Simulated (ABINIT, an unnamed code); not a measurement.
# BP (F-43m): response to strain, field and displacements, part 3 of 4

Aim: elastic and dielectric response of BP (F-43m).

ABINIT 10.8.3; DFT LDA, scalar-relativistic, plane waves, PseudoDojo norm-conserving pseudopotentials.

So far, mean static dielectric tensor (ions relaxed, fixed cell): step 7 (modes with the sum rule) 9.30. The relaxed cell has a = 4.487 Å (conventional setting).

### 8. Sum rules set otherwise (asr 0)

Without the rule the raw error of the acoustic modes shows.

Contents of anaddb.abi:

```
ddb_filepath "gamma_DDB"
output_file "anaddb.abo"
outdata_prefix "anaddb"
asr 0
chneut 0
enunit 2
eivec 1
nph1l 1
qph1l 0.0 0.0 0.0 1.0
dieflag 3
nph2l 3
qph2l 
    1.0 0.0 0.0 0.0
    0.0 0.0 1.0 0.0
    1.0 1.0 1.0 0.0
elaflag 3
instrflag 1
piezoflag 3
```

Contents of mrgddb.in:

```
gamma_DDB
merged
2
dfpt_gammao_DS2_DDB
gso_DDB
```

The run is started by

```console
$ mrgddb < mrgddb.in > mrgddb.log
$ OMP_NUM_THREADS=1 anaddb anaddb.abi > anaddb.log
```

anaddb.abo, the main output file:

```text
[banners, grids, parts of the stress and lines that vanish by symmetry left out]
-outvars_anaddb: echo values of input variables ----------------------

 Flags :
[...]
Dielectric Tensor and Effective Charges
[...]
Effective charge tensors after
[...]
Phonon wavevector (reduced coordinates) :  0.00000  0.00000  0.00000
 Phonon energies in Hartree :
[...]
Phonon energies in meV     :
-  2.372697E-02  2.372700E-02  2.372709E-02  1.017987E+02  1.017987E+02
-  1.017987E+02
 Phonon frequencies in cm-1    :
-  1.913709E-01  1.913712E-01  1.913719E-01  8.210616E+02  8.210616E+02
-  8.210616E+02
 Phonon frequencies in Thz     :
-  5.737156E-03  5.737163E-03  5.737184E-03  2.461481E+01  2.461481E+01
-  2.461481E+01
 Phonon energies in Kelvin  :
-  2.753401E-01  2.753404E-01  2.753414E-01  1.181324E+03  1.181324E+03
-  1.181324E+03
[...]
-  1  5.95198945E-07 -1.76238476E-06  3.62335542E-03
-     0.00000000E+00  0.00000000E+00  0.00000000E+00
-  2  5.95198924E-07 -1.76238470E-06  3.62335529E-03
-     0.00000000E+00  0.00000000E+00  0.00000000E+00
[...]
-  1  1.17122727E-06 -3.62335528E-03 -1.76257709E-06
-     0.00000000E+00  0.00000000E+00  0.00000000E+00
-  2  1.17122722E-06 -3.62335515E-03 -1.76257702E-06
-     0.00000000E+00  0.00000000E+00  0.00000000E+00
[...]
-  1  3.62335566E-03  1.17151665E-06 -5.94629164E-07
-     0.00000000E+00  0.00000000E+00  0.00000000E+00
-  2  3.62335553E-03  1.17151660E-06 -5.94629142E-07
-     0.00000000E+00  0.00000000E+00  0.00000000E+00
[...]
-  1  0.00000000E+00  7.12048779E-07 -6.13302903E-03
-     0.00000000E+00  0.00000000E+00  0.00000000E+00
-  2  0.00000000E+00 -2.48531632E-07  2.14065632E-03
-     0.00000000E+00  0.00000000E+00  0.00000000E+00
[...]
-  1  9.07594046E-07 -6.13302896E-03 -7.12039759E-07
-     0.00000000E+00  0.00000000E+00  0.00000000E+00
-  2 -3.16784238E-07  2.14065629E-03  2.48528484E-07
-     0.00000000E+00  0.00000000E+00  0.00000000E+00
[...]
-  1  6.13302901E-03  9.07586969E-07  0.00000000E+00
-     0.00000000E+00  0.00000000E+00  0.00000000E+00
-  2 -2.14065631E-03 -3.16781768E-07  0.00000000E+00
-     0.00000000E+00  0.00000000E+00  0.00000000E+00
[...]
-     1          0.000000    -0.000000     0.000093     0.000093
-     2          0.000000    -0.000093    -0.000000     0.000093
-     3          0.000093     0.000000    -0.000000     0.000093
-     4         -0.000008    -0.000095     0.819181     0.819181
-     5         -0.000121     0.819181     0.000095     0.819181
-     6         -0.819181    -0.000121    -0.000008     0.819181
[...]
-   1     Real    0.0000E+00  0.0000E+00  2.2600E-13  0.0000E+00  0.0000E+00  0.0000E+00  2.2600E-13
[...]
-   2     Real    0.0000E+00  2.2600E-13  0.0000E+00  0.0000E+00  0.0000E+00  0.0000E+00  2.2600E-13
[...]
-   3     Real    2.2600E-13  0.0000E+00  0.0000E+00  0.0000E+00  0.0000E+00  0.0000E+00  2.2600E-13
[...]
-   4     Real    0.0000E+00  3.8168E-13  2.8316E-05  3.2646E-14 -2.8119E-10 -3.2875E-09  2.8316E-05
[...]
-   5     Real    6.2011E-13  2.8316E-05  3.8168E-13 -4.1904E-09 -4.8650E-13  3.2875E-09  2.8316E-05
[...]
-   6     Real    2.8316E-05  6.2010E-13  0.0000E+00  4.1903E-09  2.8167E-10  4.1683E-14  2.8316E-05
[...]
Phonon at Gamma, with non-analyticity in the
[...]
Phonon energies in Hartree :
[...]
Phonon energies in meV     :
-  2.372697E-02  2.372700E-02  2.375832E-02  1.017987E+02  1.017987E+02
-  1.027238E+02
 Phonon frequencies in cm-1    :
-  1.913709E-01  1.913712E-01  1.916238E-01  8.210616E+02  8.210616E+02
-  8.285236E+02
 Phonon frequencies in Thz     :
-  5.737156E-03  5.737163E-03  5.744736E-03  2.461481E+01  2.461481E+01
-  2.483851E+01
 Phonon energies in Kelvin  :
-  2.753401E-01  2.753404E-01  2.757039E-01  1.181324E+03  1.181324E+03
-  1.192061E+03
[...]
-  1  0.00000000E+00 -1.76639475E-06  3.62335547E-03
-     0.00000000E+00  0.00000000E+00  0.00000000E+00
-  2  0.00000000E+00 -1.76639469E-06  3.62335534E-03
-     0.00000000E+00  0.00000000E+00  0.00000000E+00
[...]
Phonon at Gamma, with non-analyticity in the
[...]
Phonon energies in Hartree :
[...]
Phonon energies in meV     :
-  2.372700E-02  2.372709E-02  2.375821E-02  1.017987E+02  1.017987E+02
-  1.027238E+02
 Phonon frequencies in cm-1    :
-  1.913712E-01  1.913719E-01  1.916229E-01  8.210616E+02  8.210616E+02
-  8.285236E+02
 Phonon frequencies in Thz     :
-  5.737163E-03  5.737184E-03  5.744709E-03  2.461481E+01  2.461481E+01
-  2.483851E+01
 Phonon energies in Kelvin  :
-  2.753404E-01  2.753414E-01  2.757025E-01  1.181324E+03  1.181324E+03
-  1.192061E+03
[...]
Phonon at Gamma, with non-analyticity in the
[...]
Phonon energies in Hartree :
[...]
Phonon energies in meV     :
-  2.372699E-02  2.372705E-02  2.375825E-02  1.017987E+02  1.017987E+02
-  1.027238E+02
 Phonon frequencies in cm-1    :
-  1.913710E-01  1.913716E-01  1.916232E-01  8.210616E+02  8.210616E+02
-  8.285236E+02
 Phonon frequencies in Thz     :
-  5.737160E-03  5.737176E-03  5.744720E-03  2.461481E+01  2.461481E+01
-  2.483851E+01
 Phonon energies in Kelvin  :
-  2.753402E-01  2.753410E-01  2.757031E-01  1.181324E+03  1.181324E+03
-  1.192061E+03
[...]
-  1  2.93378203E-03 -1.78074899E-03 -1.16213769E-03
-     0.00000000E+00  0.00000000E+00  0.00000000E+00
-  2  2.93378194E-03 -1.78074892E-03 -1.16213764E-03
-     0.00000000E+00  0.00000000E+00  0.00000000E+00
[...]
-  1  2.09640586E-03  2.09067155E-03  2.08876856E-03
-     0.00000000E+00  0.00000000E+00  0.00000000E+00
-  2  2.09639813E-03  2.09066383E-03  2.08876084E-03
-     0.00000000E+00  0.00000000E+00  0.00000000E+00
[...]
-  1  1.15154491E-03  3.64471105E-03 -4.79625596E-03
-     0.00000000E+00  0.00000000E+00  0.00000000E+00
-  2 -4.01932206E-04 -1.27214036E-03  1.67407256E-03
-     0.00000000E+00  0.00000000E+00  0.00000000E+00
[...]
-  1  4.87339458E-03 -3.43396444E-03 -1.43943014E-03
-     0.00000000E+00  0.00000000E+00  0.00000000E+00
-  2 -1.70099682E-03  1.19858191E-03  5.02414910E-04
-     0.00000000E+00  0.00000000E+00  0.00000000E+00
[...]
Direction                     Dielectric constant
[...]
Elastic Tensor (clamped ion) (unit:10^2GP):
[...]
Elastic Tensor (relaxed ion) (unit:10^2GP):
[...]
Calculation of the tensor related to piezoelectric effetc
[...]
Proper piezoelectric constants (clamped ion) (unit:c/m^2)
[...]
Proper piezoelectric constants (relaxed ion) (unit:c/m^2)
[...]
-0.00000000      0.11058124     -0.00000000
      0.00000000     -0.00000000      0.11058124
-
```

Zone-centre frequencies as printed; negative means imaginary. Modes:

| mode | frequency (cm⁻¹) |
| --- | --- |
| 1 | 0.19 |
| 2 | 0.19 |
| 3 | 0.19 |
| 4 | 821.1 |
| 5 | 821.1 |
| 6 | 821.1 |

[end of part 3 of 4]

[Host names and launcher messages were left out of these logs when they were recorded.]

[Logs are printed without paths, hosts, clocks, repeated set-up lines and the standing remarks that a program may print on its own settings, such as how far it seeks lower states.]

[Hosts, paths, dates, database ids (printed as entryN), source tags and the programs' standing remarks are cut or masked in the printed files.]
